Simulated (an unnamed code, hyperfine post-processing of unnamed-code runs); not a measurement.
# Fermi-contact shifts in LiMnPO4, part 2 of 2

How far does Mn shift the 7Li, 31P and 17O resonances of LiMnPO4 at 340 K?

DFT, PBEsol+U, plane-wave PAW, default files, collinear spin, scalar-relativistic.

So far. Step 2 (Saturated spin state): Spin density in the bc plane at fractional x = 0.000, with atoms of Mn and P and Li within 0.2 Å of it.

## 3. Reversing single moments (continued)

The parallel state has -28235.4939 eV at zero smearing. Each flip reverses one ion with all its periodic images. It gives an energy and, by half the change of the contact field, the share of that set of ions in each shift at 340 K (ppm; atoms of one site can get unlike shares):

| atom reversed | energy (eV) | change (meV) | Li | P | O(1) | O(2) |
| --- | --- | --- | --- | --- | --- | --- |
| Mn1 | -28235.5059 | -12.0 | -9.1 / -7.3 / 2.1 / 30 | 0.9 / 51 / 3620 / 10800 | 3.3 / 9.3 / 9910 / 14100 | 13 / 176 / 693 / 9280 |

In mean-field theory Θ = ΔE (S + 1) / (6 S k_B): Θ = -32 K. Couplings between an ion and its own images are missing, but in this cell they lie beyond the nearest magnetic neighbours. Θ = 0 is used for the shifts.

## 4. Cost against result

Spin transfer to the ligands hangs on how far the functional delocalises the open shell, so other levels show how much the fields depend on it.

Contact fields (T) with all moments parallel; times on 8 threads of Intel Xeon 6975P-C (Granite Rapids), shared host.

| level | moment (μB) | time | Li | P | O(1) | O(2) |
| --- | --- | --- | --- | --- | --- | --- |
| PBEsol +U Mn 3.9 eV | 20.00 | 18 s | 0.00331 | 3.15 | 5.20 | 2.20 |
| LDA +U Mn 3 eV | 20.00 | 14 s | 0.00498 | 3.13 | 5.31 | 2.23 |
| PBEsol | 20.00 | 17 s | 0.0120 | 3.89 | 6.78 | 3.02 |

## 5. Shifts at temperature

The shift is δ = B · g μB (S + 1) / (3 k_B (T − Θ)) with g = 2; at 340 K and Θ = 0 K one tesla gives 4610 ppm. The anisotropy is a sum over point dipoles on the Mn ions, scaled alike; on atoms bound to Mn, spin in their own p shell adds an anisotropy that this leaves out.

| site | nucleus | δ_iso (ppm) | with the calculated Θ | reduced anisotropy (ppm) | asymmetry |
| --- | --- | --- | --- | --- | --- |
| Li | 7Li | 15 | 14 | 1800 | 0.02 |
| P | 31P | 14500 | 13200 | -924 | 0.38 |
| O(1) | 17O | 24000 | 21900 | -3940 | 0.77 |
| O(2) | 17O | 10200 | 9280 | 2360 | 0.09 |

The reduced anisotropy is δ_zz − δ_iso, with zz the principal value farthest from δ_iso. The Weiss constant adds its own doubt: exchange couplings from semilocal functionals with a U can miss even their sign, and a Θ lower by 100 K would lower every shift by 23 %.

7Li MAS at 2.35 T (38.9 MHz), 30 kHz, 340 K; contact and dipolar shift alone, no orbital or quadrupolar part; lines under 1.5 % of the strongest are left out. NMR lines, with heights relative to the strongest:

| position (ppm) | label | intensity |
| --- | --- | --- |
| -1527.6 | Li -2 | 6.6 |
| -756.2 | Li -1 | 63 |
| 15.3 | Li centre | 100 |
| 786.7 | Li +1 | 30 |
| 1558.1 | Li +2 | 19 |
| 2329.6 | Li +3 | 3.0 |

31P MAS at 2.35 T (40.5 MHz), 30 kHz, 340 K; contact and dipolar shift alone, no orbital or quadrupolar part; lines under 1.5 % of the strongest are left out. NMR lines, with heights relative to the strongest:

| position (ppm) | label | intensity |
| --- | --- | --- |
| 13021.2 | P -2 | 2.8 |
| 13761.2 | P -1 | 10 |
| 14501.2 | P centre | 100 |
| 15241.2 | P +1 | 14 |

## 6. A run that failed

One trial run was spoilt on purpose (a density cutoff under four times the waves').

Input file input.yaml:

```yaml
crystal:
  lattice:
    - [4.400971, 0.0, 0.0]
    - [0.0, 14.704735, 0.0]
    - [0.0, 0.0, 4.861678]
  atoms:
    - { symbol: Mn, position: [0.5, 0.4297490971, 0.75], spin: 5.0 }
    - { symbol: Mn, position: [0.0, 0.0702509029, 0.25], spin: 5.0 }
    - { symbol: Mn, position: [0.5, 0.5702509029, 0.25], spin: 5.0 }
    - { symbol: Mn, position: [0.0, 0.9297490971, 0.75], spin: 5.0 }
    - { symbol: P, position: [0.5, 0.1132753915, 0.75] }
    - { symbol: P, position: [0.5, 0.8867246085, 0.25] }
    - { symbol: P, position: [0.0, 0.6132753915, 0.75] }
    - { symbol: P, position: [0.0, 0.3867246085, 0.25] }
    - { symbol: O, position: [0.2665002275, 0.9461004616, 0.0923799572] }
    - { symbol: O, position: [0.2665002275, 0.0538995384, 0.5923799572] }
    - { symbol: O, position: [0.2334997725, 0.4461004616, 0.0923799572] }
    - { symbol: O, position: [0.2334997725, 0.5538995384, 0.5923799572] }
    - { symbol: O, position: [0.7665002275, 0.5538995384, 0.9076200428] }
    - { symbol: O, position: [0.7665002275, 0.4461004616, 0.4076200428] }
    - { symbol: O, position: [0.7334997725, 0.9461004616, 0.4076200428] }
    - { symbol: O, position: [0.7334997725, 0.0538995384, 0.9076200428] }
    - { symbol: O, position: [0.1809020553, 0.6728163429, 0.9601757067] }
    - { symbol: O, position: [0.1809020553, 0.3271836571, 0.4601757067] }
    - { symbol: O, position: [0.3190979447, 0.8271836571, 0.4601757067] }
    - { symbol: O, position: [0.3190979447, 0.1728163429, 0.9601757067] }
    - { symbol: O, position: [0.6809020553, 0.8271836571, 0.0398242933] }
    - { symbol: O, position: [0.6809020553, 0.1728163429, 0.5398242933] }
    - { symbol: O, position: [0.8190979447, 0.6728163429, 0.5398242933] }
    - { symbol: O, position: [0.8190979447, 0.3271836571, 0.0398242933] }
    - { symbol: Li, position: [0.5, 0.7487456522, 0.75] }
    - { symbol: Li, position: [0.5, 0.2512543478, 0.25] }
    - { symbol: Li, position: [0.0, 0.7512543478, 0.25] }
    - { symbol: Li, position: [0.0, 0.2487456522, 0.75] }
magnetization:
  spin_polarized: true
kpoints:
  mp_grid: { grid: [5, 2, 4] }
scf:
  lower_state_search: "off"
  occupations: { method: fermi_dirac, width: 0.02 }
  max_iter: 100
hamiltonian:
  xc: pbesol
  hubbard: [{ species: Mn, l: d, u_eff: 3.9 }]
output:
  efg:
    contact_densities: true
    quadrupole_moments_barn: { Mn: 0.33, O: -0.02558, Li: -0.0401 }
  forces: true
basis:
  ecutrho_ratio: 0
```

The run is started by

```console
dft run input.yaml --threads 8 --pin off --max-ram 16384MiB --backend cpu --events-out ev --progress --plain --runs-dir out
```

The log of the run:

```text
Error: invalid value for `basis.ecutrho_ratio`: must be in [1, 1024]; got 0
```

Elapsed: 0.1 s, on 8 threads of Intel Xeon 6975P-C (Granite Rapids), shared host; peak memory 0.11 GiB.

The program refused it. It gives no fields.

## 7. Summary of results

```
spin of Mn                                   : 2.50
Weiss constant, mean field (rough, not used) : -32 K
7Li contact shift at 340 K, Θ = 0 K          : 15 ppm
31P contact shift at 340 K, Θ = 0 K          : 14500 ppm
17O contact shift at 340 K, Θ = 0 K          : 24000, 10200 ppm
```

**Reading.** At 340 K the Mn moments shift 7Li on Li by 15 ppm, 31P on P by 14500 ppm, 17O on O(1) by 24000 ppm and 17O on O(2) by 10200 ppm, scaled with a pure Curie law. No measured Weiss constant is at hand, and the one from single flips is too rough to scale with, so the shifts are given for a pure Curie law; each 30 K of Θ would move them by about 9 %. The calculated Θ of -32 K would multiply them by 0.91. Over the levels shown that keep the moment, the field at Li runs from 0.00331 T (PBEsol +U Mn 3.9 eV) to 0.0120 T (PBEsol). All this holds only well above the ordering temperature and the strongest exchange, neither of which is computed. The orbital (chemical) shift and the pseudocontact shift from g anisotropy are not included. For anions bound to the magnetic ion the point-dipole anisotropy lacks the spin in their own p orbitals, and their lines are broad and relax fast. The dipole sum is for a spherical crystallite; bulk susceptibility, which broadens real lines, and quadrupolar couplings are left out.

[Logs are printed without paths, hosts, clocks, repeated set-up lines and the standing remarks that a program may print on its own settings, such as how far it seeks lower states.]

[Hosts, paths, dates, database ids (printed as entryN), source tags and the programs' standing remarks are cut or masked in the printed files.]
